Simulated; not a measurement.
# YAl3 with a Al vacancy: spectral function in the small cell's zone, part 2 of 3

Aim: the bands of YAl3 with a Al vacancy unfolded onto the small cell's zone, to see what the defect does to them.

DFT, r2SCAN, plane-wave PAW, default files, scalar-relativistic.

So far. Step 2 (The host crystal): At the Fermi level the DOS is 1.19 states/eV a cell, and on the broadened curves Al 3p holds 47 % of the total there.

### 4. Effective bands

The supercell folds the bands of 8 small cells together. Projecting each state on the small cell's wave vectors undoes that and gives the initial-state part of what angle-resolved photoemission maps, without matrix elements.

File input.yaml:

```yaml
crystal:
  lattice:
    - [8.48006112, 0.0, 0.0]
    - [0.0, 8.48006112, 0.0]
    - [0.0, 0.0, 8.48006112]
  atoms:
    - { symbol: "Y", position: [0.0, 0.0, 0.0] }
    - { symbol: "Y", position: [0.0, 0.0, 0.5] }
    - { symbol: "Y", position: [0.0, 0.5, 0.0] }
    - { symbol: "Y", position: [0.0, 0.5, 0.5] }
    - { symbol: "Y", position: [0.5, 0.0, 0.0] }
    - { symbol: "Y", position: [0.5, 0.0, 0.5] }
    - { symbol: "Y", position: [0.5, 0.5, 0.0] }
    - { symbol: "Y", position: [0.5, 0.5, 0.5] }
    - { symbol: Al, position: [0.25, 0.0, 0.25] }
    - { symbol: Al, position: [0.25, 0.0, 0.75] }
    - { symbol: Al, position: [0.25, 0.5, 0.25] }
    - { symbol: Al, position: [0.25, 0.5, 0.75] }
    - { symbol: Al, position: [0.75, 0.0, 0.25] }
    - { symbol: Al, position: [0.75, 0.0, 0.75] }
    - { symbol: Al, position: [0.75, 0.5, 0.25] }
    - { symbol: Al, position: [0.75, 0.5, 0.75] }
    - { symbol: Al, position: [0.25, 0.25, 0.0] }
    - { symbol: Al, position: [0.25, 0.25, 0.5] }
    - { symbol: Al, position: [0.25, 0.75, 0.0] }
    - { symbol: Al, position: [0.25, 0.75, 0.5] }
    - { symbol: Al, position: [0.75, 0.25, 0.5] }
    - { symbol: Al, position: [0.75, 0.75, 0.0] }
    - { symbol: Al, position: [0.75, 0.75, 0.5] }
    - { symbol: Al, position: [0.0, 0.25, 0.25] }
    - { symbol: Al, position: [0.0, 0.25, 0.75] }
    - { symbol: Al, position: [0.0, 0.75, 0.25] }
    - { symbol: Al, position: [0.0, 0.75, 0.75] }
    - { symbol: Al, position: [0.5, 0.25, 0.25] }
    - { symbol: Al, position: [0.5, 0.25, 0.75] }
    - { symbol: Al, position: [0.5, 0.75, 0.25] }
    - { symbol: Al, position: [0.5, 0.75, 0.75] }
kpoints:
  mp_grid: { grid: [4, 4, 4] }
scf:
  occupations: { method: fermi_dirac, width: 0.05 }
  n_extra_bands: 31
hamiltonian:
  xc: r2scan
  pseudopotentials: { kind: paw }
output:
  forces: true
  stress: true
  dos:
    projected:
      site_lists:
        "Y": [0, 1, 2, 3, 4, 5, 6, 7]
        Al: [8, 9, 10, 11, 12, 13, 14, 15, 16, 17, 18, 19, 20, 21, 22, 23, 24, 25, 26, 27, 28, 29, 30]
    de: 0.05
    e_range: [-30, 12]
    method: { smearing: { sigma: 0.1, scheme: gaussian } }
  eigenstates:
    kpoints:
      - [0.0, 0.0, 0.0]
      - [0.0, 0.16666667, 0.0]
      - [0.0, 0.33333333, 0.0]
      - [0.0, 0.5, 0.0]
      - [0.0, -0.33333333, 0.0]
      - [0.0, -0.16666667, 0.0]
      # [... 31 more points ...]
      - [0.0, 0.0, 0.33333333]
      - [0.0, 0.0, 0.16666667]
    e_range: [-9.0, 4.0]
    unfold: { supercell_matrix: [[2, 0, 0], [0, 2, 0], [0, 0, 2]] }
```

The run is started by

```console
> dft run input.yaml --threads 4 --pin off --max-ram 10240MiB --backend cpu --events-out ev --progress --plain --runs-dir out
```

Numbers of over 12 decimals in the logs are rounded to 6 here.

What it wrote:

```text
[...]
Crystal: 31 atoms, lattice volume = 609.813 Å³
Basis set: ecut = 500 eV, 15515 PW (Γ), exchange–correlation on 256×256×256 points (64 copies of the dense FFT grid, shifted against one another)
Bands: 110, of which v1, the nominal top of the filled ones, is band 79 counted from 1 (78 counted from 0)
Symmetry: 16 space group operations
[...]
k-points: 18 of 64
[...]
SCF iter   1: F=—  HF=-43319.391213 eV  |F-HF|=—  |Δ(HF+E_count)|=         —  Δρ=4.21e-3  dr2=1.76e-1  dr2_τ=1.31e-1  ethr=1.77e-3  ⟨swp⟩=7.4  Hψ=9067  notcnv=0  defer=92
[...]
SCF iter   8: F=-43320.032802 eV  HF=-43320.032802 eV  |F-HF|=9.69e-9  |Δ(HF+E_count)|=   6.73e-8  Δρ=2.12e-6  dr2=4.25e-8  dr2_τ=9.04e-10  ethr=6.37e-11  ⟨swp⟩=18.3  Hψ=10407  notcnv=0
SCF 1 converged in 8 iterations: F = -43320.032802 eV  dr2 = 4.25e-8
[...]
NSCF: frozen V_eff on 39 k-points
SCF converged after 8 iterations
Free energy (F): -43320.032802 eV
[...]
Internal energy: -43319.944479 eV  (E = F + TS)
E sigma→0 (E₀):  -43319.988641 eV
Entropy (-TS):   -0.088322 eV (-2.849 meV/atom)
Fermi energy:    8.759617 eV
[...]
--- Forces (eV/Å), atoms counted from 1 ---
  atom   1  Y     -0.03001436     0.03001436     0.00000000
  atom   2  Y     -0.03682878     0.03682878     0.00000000
  atom   3  Y     -0.03001436    -0.03001436     0.00000000
  atom   4  Y     -0.03682878    -0.03682878     0.00000000
  atom   5  Y      0.03001436     0.03001436     0.00000000
  atom   6  Y      0.03682878     0.03682878     0.00000000
  atom   7  Y      0.03001436    -0.03001436     0.00000000
  atom   8  Y      0.03682878    -0.03682878     0.00000000
  atom   9  Al     0.00000000     0.00398902    -0.02313609
  atom  10  Al    -0.00000000     0.00398902     0.02313609
  atom  11  Al    -0.00000000    -0.00398902    -0.02313609
  atom  12  Al    -0.00000000    -0.00398902     0.02313609
  atom  13  Al     0.00000000     0.01490822     0.03717125
  atom  14  Al     0.00000000     0.01490822    -0.03717125
  atom  15  Al    -0.00000000    -0.01490822     0.03717125
  atom  16  Al     0.00000000    -0.01490822    -0.03717125
  atom  17  Al     0.00000000    -0.00000000     0.00000000
  atom  18  Al     0.00000000     0.00000000     0.00000000
  atom  19  Al     0.00000000     0.00000000     0.00000000
  atom  20  Al    -0.00000000     0.00000000     0.00000000
  atom  21  Al     0.00000000    -0.00000000     0.00000000
  atom  22  Al    -0.00000000     0.00000000     0.00000000
  atom  23  Al    -0.00000000     0.00000000     0.00000000
  atom  24  Al    -0.01490822     0.00000000     0.03717125
  atom  25  Al    -0.01490822     0.00000000    -0.03717125
  atom  26  Al    -0.00398902     0.00000000    -0.02313609
  atom  27  Al    -0.00398902    -0.00000000     0.02313609
  atom  28  Al     0.01490822     0.00000000     0.03717125
  atom  29  Al     0.01490822    -0.00000000    -0.03717125
  atom  30  Al     0.00398902     0.00000000    -0.02313609
  atom  31  Al     0.00398902     0.00000000     0.02313609
  max |Σ_I F_I| component: 2.86e-17 eV/Å
--- Stress (GPa, compression-positive) ---
        0.119356       0.000000       0.000000
        0.000000       0.119356       0.000000
        0.000000       0.000000       1.064270
  P = ⅓ Tr σ = 0.4343 GPa (4.343 kbar)
--- Band table (eV; the first three rows and the last of 18) ---
  k-point 0: bands = [... 75 lower, 8.2784, 8.7055, 8.7055, 9.2436, 9.2673, 10.0210, 10.0229, 10.0229, ... 27 higher]
  k-point 1: bands = [... 75 lower, 8.4081, 8.5209, 8.5209, 8.8256, 9.5232, 9.5932, 9.8120, 9.8764, ... 27 higher]
  k-point 2: bands = [... 75 lower, 8.3576, 8.8034, 8.8129, 8.8187, 8.8454, 8.8932, 8.8988, 10.0530, ... 27 higher]
  k-point 17: bands = [... 75 lower, 7.6867, 7.7203, 8.0277, 8.5375, 8.5375, 10.0055, 10.0323, 10.1770, ... 27 higher]
```

The job ended after 2.1 min (4 threads of Arm Neoverse V2, shared host; peak memory 4.1 GiB).

This step gave:

| Item | Value |
| --- | --- |
| pressure | 0.4343 GPa |
| share of occupied states in no projected shell | 0.0056 of the occupied states in the window |
| DOS at the Fermi level | 11.03 states/eV/cell |

A(k,E), total over k along the path and E. Zero: Fermi level.

Ten even steps from '_' (0.0 eV⁻¹) to '@' (4.0 eV⁻¹), each cell a mean:
```
..::____----::----**..::::....::++..::____::..==--__..::....
++==++==--::::::::--....==++==----____::::____------::____..
@@%%++--==::------::..__++@@++::::____..______--++--______..
__..++@@##++--::::..::::::..--==::____________..----______::
____..::..==______....##____________________..__==________..
____::______::____..++..______..__::________..______________
__....______::****==......__--++..____________..________--++
----......__..::..::....--====::==..______....::________++::
****++++++--::____..====++**::__--==..____......==::__++::__
--::--++++==________....::--::____--##++==--##**++++++--____
::..::____::::__________..::::..____::******--....==++::____
::::______..::____::__..------::..__..__..::__..____..::____
....________..::::____::::..::==::--::::::__....____..::--__
__::________....::__..==______--**....::::....____::::__..==
____..______..::__::==__________..++++====::______--++::..__
______________==%%++..______________::****--______--##****%%
____....____..::____________________::____::::________..____
______..____::....__________________..____..::::______..::::
______..----..::::________________..______..::::==..____....
________----::____::______________..__________----..________
______::..__________..__________::______________....________
____....____________..________....__________________________
```
Columns: k along the path (Å⁻¹) from 0 to 5.60 (not evenly spaced); rows upwards: E (eV) from -8.7 to 3.13.

Peaks of A(k,E) at the labelled points: for each region the eleven nearest the zero at most, each over 6 % of that point's highest, and the highest may be left out; weight and spread sum the levels within three half widths or 0.3 eV, so near peaks share levels. Peaks of the spectral function:

```csv
point,weight on,E (eV),A (1/eV),weight near the peak,rms spread of levels (eV)
Γ,total,-3.5,2.788,0.43,0
Γ,total,-2.78,6.312,0.986,0
Γ,total,-2.14,3.692,0.59,0.027
Γ,total,-1.7,4.646,1.436,0.077
Γ,total,-1.56,5.049,1.436,0.077
Γ,total,-1.18,5.619,1.353,0.07
Γ,total,-1.04,4.181,1.353,0.07
Γ,total,1.56,1.351,0.274,0.15
Γ,total,2.06,15.97,3.515,0.058
Γ,total,2.64,1.974,0.328,0.03
X,total,-1.74,7.462,2.263,0.094
X,total,-1.56,4.916,2.263,0.094
X,total,-1.18,2.223,0.482,0.068
X,total,-1.04,1.454,0.482,0.068
X,total,-0.06,0.607,0.085,0
X,total,0.48,3.228,0.499,0
X,total,1.26,4.444,2.244,0.113
X,total,1.38,5.294,2.244,0.113
X,total,1.42,5.221,2.244,0.113
X,total,1.56,5.458,2.564,0.166
X,total,1.8,2.749,1.665,0.186
M,total,-6.4,3.855,0.606,0.005
M,total,-5.16,12.29,1.947,0.007
M,total,-4.14,6.285,1.026,0.025
M,total,-0.48,12.57,1.973,0
M,total,1.26,1.916,0.975,0.084
M,total,1.46,4.62,0.975,0.084
M,total,1.8,2.148,0.621,0.129
M,total,1.98,1.327,0.625,0.127
M,total,2.1,1.239,0.625,0.127
M,total,2.64,3.029,0.551,0.03
R,total,-5.12,4.755,2.617,0.101
R,total,-4.92,12.14,2.483,0.084
R,total,-4.06,6.229,0.995,0.013
R,total,-3.5,1.324,0.192,0
R,total,-2.36,8.026,2.828,0.064
R,total,-2.24,11.99,2.828,0.064
R,total,1.98,2.36,0.933,0.1
R,total,2.2,3.745,0.932,0.1
```

The DOS has structure finer than the step of the table below, so its rows give means over 1 eV, whole bins alone (the curve runs from -24.6 to 2.88 eV). Peaks (eV: height): total -22.7: 203, -1.6: 26.2; Al 3p -4.7: 5.96, -1.6: 16.4, 0.9: 6.67, 1.5: 8.17; Y 4d -1.6: 8.31, -0.5: 5.36, 0.9: 4.56, 2.2: 6.88; Al 3s -5.6: 3.94, -4.7: 6.63, -3.9: 4.33, 2.0: 3.49; Y 5s -9.4: 0.734, -8.9: 0.943, -8.2: 0.830, -5.6: 0.672.

* holds the states left over by the projection beside any projected weight of its own. DOS against E, zero at the Fermi level; means over each step; values in states/eV/cell:

| E (eV) | total | Al 3p | Y 4d | Al 3s | Y 5s | Y 5p* | Y 4p |
| --- | --- | --- | --- | --- | --- | --- | --- |
| -24 | 0 | 0 | 0 | 0 | 0 | 0 | 0 |
| -23 | 47.8 | 1.32 | 0.0280 | 0.229 | 0.0201 | 0 | 46.2 |
| -22 | 0.189 | 0.00349 | 7.1e-5 | 2.8e-4 | 4.8e-5 | 0 | 0.185 |
| -21 | 0 | 0 | 0 | 0 | 0 | 0 | 0 |
| -20 | 0 | 0 | 0 | 0 | 0 | 0 | 0 |
| -19 | 0 | 0 | 0 | 0 | 0 | 0 | 0 |
| -18 | 0 | 0 | 0 | 0 | 0 | 0 | 0 |
| -17 | 0 | 0 | 0 | 0 | 0 | 0 | 0 |
| -16 | 0 | 0 | 0 | 0 | 0 | 0 | 0 |
| -15 | 0 | 0 | 0 | 0 | 0 | 0 | 0 |
| -14 | 0 | 0 | 0 | 0 | 0 | 0 | 0 |
| -13 | 0 | 0 | 0 | 0 | 0 | 0 | 0 |
| -12 | 0 | 0 | 0 | 0 | 0 | 0 | 0 |
| -11 | 0 | 0 | 0 | 0 | 0 | 0 | 0 |
| -10 | 0.222 | 0.0180 | 4.9e-4 | 0.124 | 0.0788 | 0.00104 | 0 |
| -9 | 2.86 | 0.711 | 0.0326 | 1.40 | 0.676 | 0.0394 | 0 |
| -8 | 5.44 | 2.17 | 0.229 | 2.36 | 0.542 | 0.141 | 0 |
| -7 | 6.54 | 2.97 | 0.769 | 2.36 | 0.295 | 0.150 | 0 |
| -6 | 7.49 | 3.43 | 0.932 | 2.49 | 0.454 | 0.174 | 0 |
| -5 | 11.1 | 4.13 | 2.06 | 4.38 | 0.245 | 0.295 | 0 |
| -4 | 8.36 | 3.50 | 1.94 | 2.60 | 0.154 | 0.173 | 0 |
| -3 | 11.5 | 6.57 | 2.54 | 1.81 | 0.315 | 0.237 | 0 |
| -2 | 19.7 | 12.5 | 5.45 | 1.10 | 0.170 | 0.461 | 0 |
| -1 | 14.4 | 7.79 | 5.54 | 0.711 | 0.0891 | 0.294 | 0 |
| 0 | 9.85 | 4.63 | 4.00 | 0.820 | 0.102 | 0.303 | 0 |
| 1 | 12.6 | 5.65 | 4.06 | 1.99 | 0.218 | 0.734 | 0 |
| 2 | 15.6 | 6.09 | 5.47 | 2.33 | 0.425 | 1.32 | 0 |

Simulated valence spectra by photon energy, shown to 13 eV, since a deeper line would dwarf them at some energies; the 100 % can be that line's tail at the edge; this run's widths, added to any smearing of the DOS itself: Gaussian 0.35 eV, Lorentzian 0.05 eV. Intensity against binding energy, zero at the Fermi level; values in % of the maximum within 13 eV:

```
binding energy (eV)  21.2 eV  100 eV  1486.7 eV  5414.7 eV  9251.7 eV
                 -1    0.423   0.407      0.510      0.346      0.296
                  0     27.0    20.5       27.3       14.9       11.8
                  1     64.9    52.6       63.9       32.1       24.2
                  2     68.9    88.6       77.5       44.5       36.3
                  3     34.2    58.3       54.1       47.0       46.1
                  4     32.8    55.4       64.7       64.4       63.6
                  5     32.7    72.5       84.5       93.8       94.7
                  6     14.5    44.4       44.2       53.3       56.7
                  7     12.9    41.1       40.8       48.8       51.2
                  8     5.68    37.5       37.5       53.9       59.9
                  9     2.00    20.3       23.8       39.7       46.8
                 10    0.116   0.717       1.04       1.67       1.93
                 11   0.0501   0.167      0.338      0.461      0.463
                 12        -   0.107      0.301      0.407      0.391
```

Maxima picked by a test of local sharpness, so broad peaks and shoulders can be missing; peaks within 0.45 eV of a curve's cut are left out. Valence peaks, by row, the first 40 of 46 rows:

| photon energy (eV) | binding energy (eV) | height (% of the maximum within 13 eV) | main shell | its share (%) |
| --- | --- | --- | --- | --- |
| 21.2 | 6.9 | 13.36 | Y 4d | 82.21 |
| 21.2 | 4.75 | 38.84 | Y 4d | 87.21 |
| 21.2 | 3.95 | 33.55 | Y 4d | 90.43 |
| 21.2 | 1.6 | 100 | Y 4d | 97.6 |
| 21.2 | 0.65 | 64.53 | Y 4d | 97.83 |
| 100 | 22.75 | 346.5 | Y 4p | 93.95 |
| 100 | 7.45 | 44.35 | Al 3s | 57.35 |
| 100 | 7 | 41.29 | Al 3s | 52.31 |
| 100 | 5.6 | 56.85 | Al 3s | 52.05 |
| 100 | 4.8 | 77.95 | Al 3s | 60.64 |
| 100 | 4 | 55.97 | Al 3s | 51.53 |
| 100 | 1.7 | 100 | Al 3p | 82.69 |
| 1487 | 22.75 | 6049 | Y 4p | 99.85 |
| 1487 | 8.85 | 26.02 | Al 3s | 74.81 |
| 1487 | 7.4 | 42.91 | Al 3s | 75.45 |
| 1487 | 6.95 | 41.11 | Al 3s | 66.77 |
| 1487 | 4.8 | 92.78 | Al 3s | 65.38 |
| 1487 | 3.95 | 65.65 | Al 3s | 56.27 |
| 1487 | 3.25 | 54.32 | Y 4d | 43.9 |
| 1487 | 2.75 | 57.28 | Y 4d | 47.96 |
| 1487 | 1.6 | 100 | Y 4d | 75.21 |
| 1487 | 0.6 | 64.19 | Y 4d | 75.75 |
| 5415 | 22.75 | 8553 | Y 4p | 99.89 |
| 5415 | 8.85 | 42.69 | Al 3s | 63.61 |
| 5415 | 8.05 | 54.02 | Al 3s | 73.53 |
| 5415 | 7.45 | 54.45 | Al 3s | 83.63 |
| 5415 | 6.95 | 49.11 | Al 3s | 77.97 |
| 5415 | 5.6 | 68.95 | Al 3s | 76.82 |
| 5415 | 4.85 | 100 | Al 3s | 84.86 |
| 5415 | 4 | 65.17 | Al 3s | 79.24 |
| 5415 | 3.3 | 48.51 | Al 3s | 66.6 |
| 5415 | 2.85 | 47.92 | Al 3s | 61.97 |
| 5415 | 1.7 | 49.46 | Y 4d | 50.79 |
| 5415 | 0.55 | 33.62 | Y 4d | 49.77 |
| 9252 | 22.75 | 7768 | Y 4p | 99.87 |
| 9252 | 8.85 | 50.11 | Al 3s | 56.18 |
| 9252 | 8.1 | 60.54 | Al 3s | 67.47 |
| 9252 | 7.45 | 57.3 | Al 3s | 82.39 |
| 9252 | 6.95 | 51.63 | Al 3s | 76.89 |
| 9252 | 5.6 | 72.85 | Al 3s | 75.37 |

[end of part 2 of 3]

[Logs are printed without paths, hosts, clocks, repeated set-up lines and the standing remarks that a program may print on its own settings, such as how far it seeks lower states.]

[Hosts, paths, dates, database ids (printed as entryN), source tags and the programs' standing remarks are cut or masked in the printed files.]

[Maps of the electrostatic potential energy from the program leave out the sawtooth potential of an applied field or a dipole correction, so their vacuum need not be flat; work functions include it.]
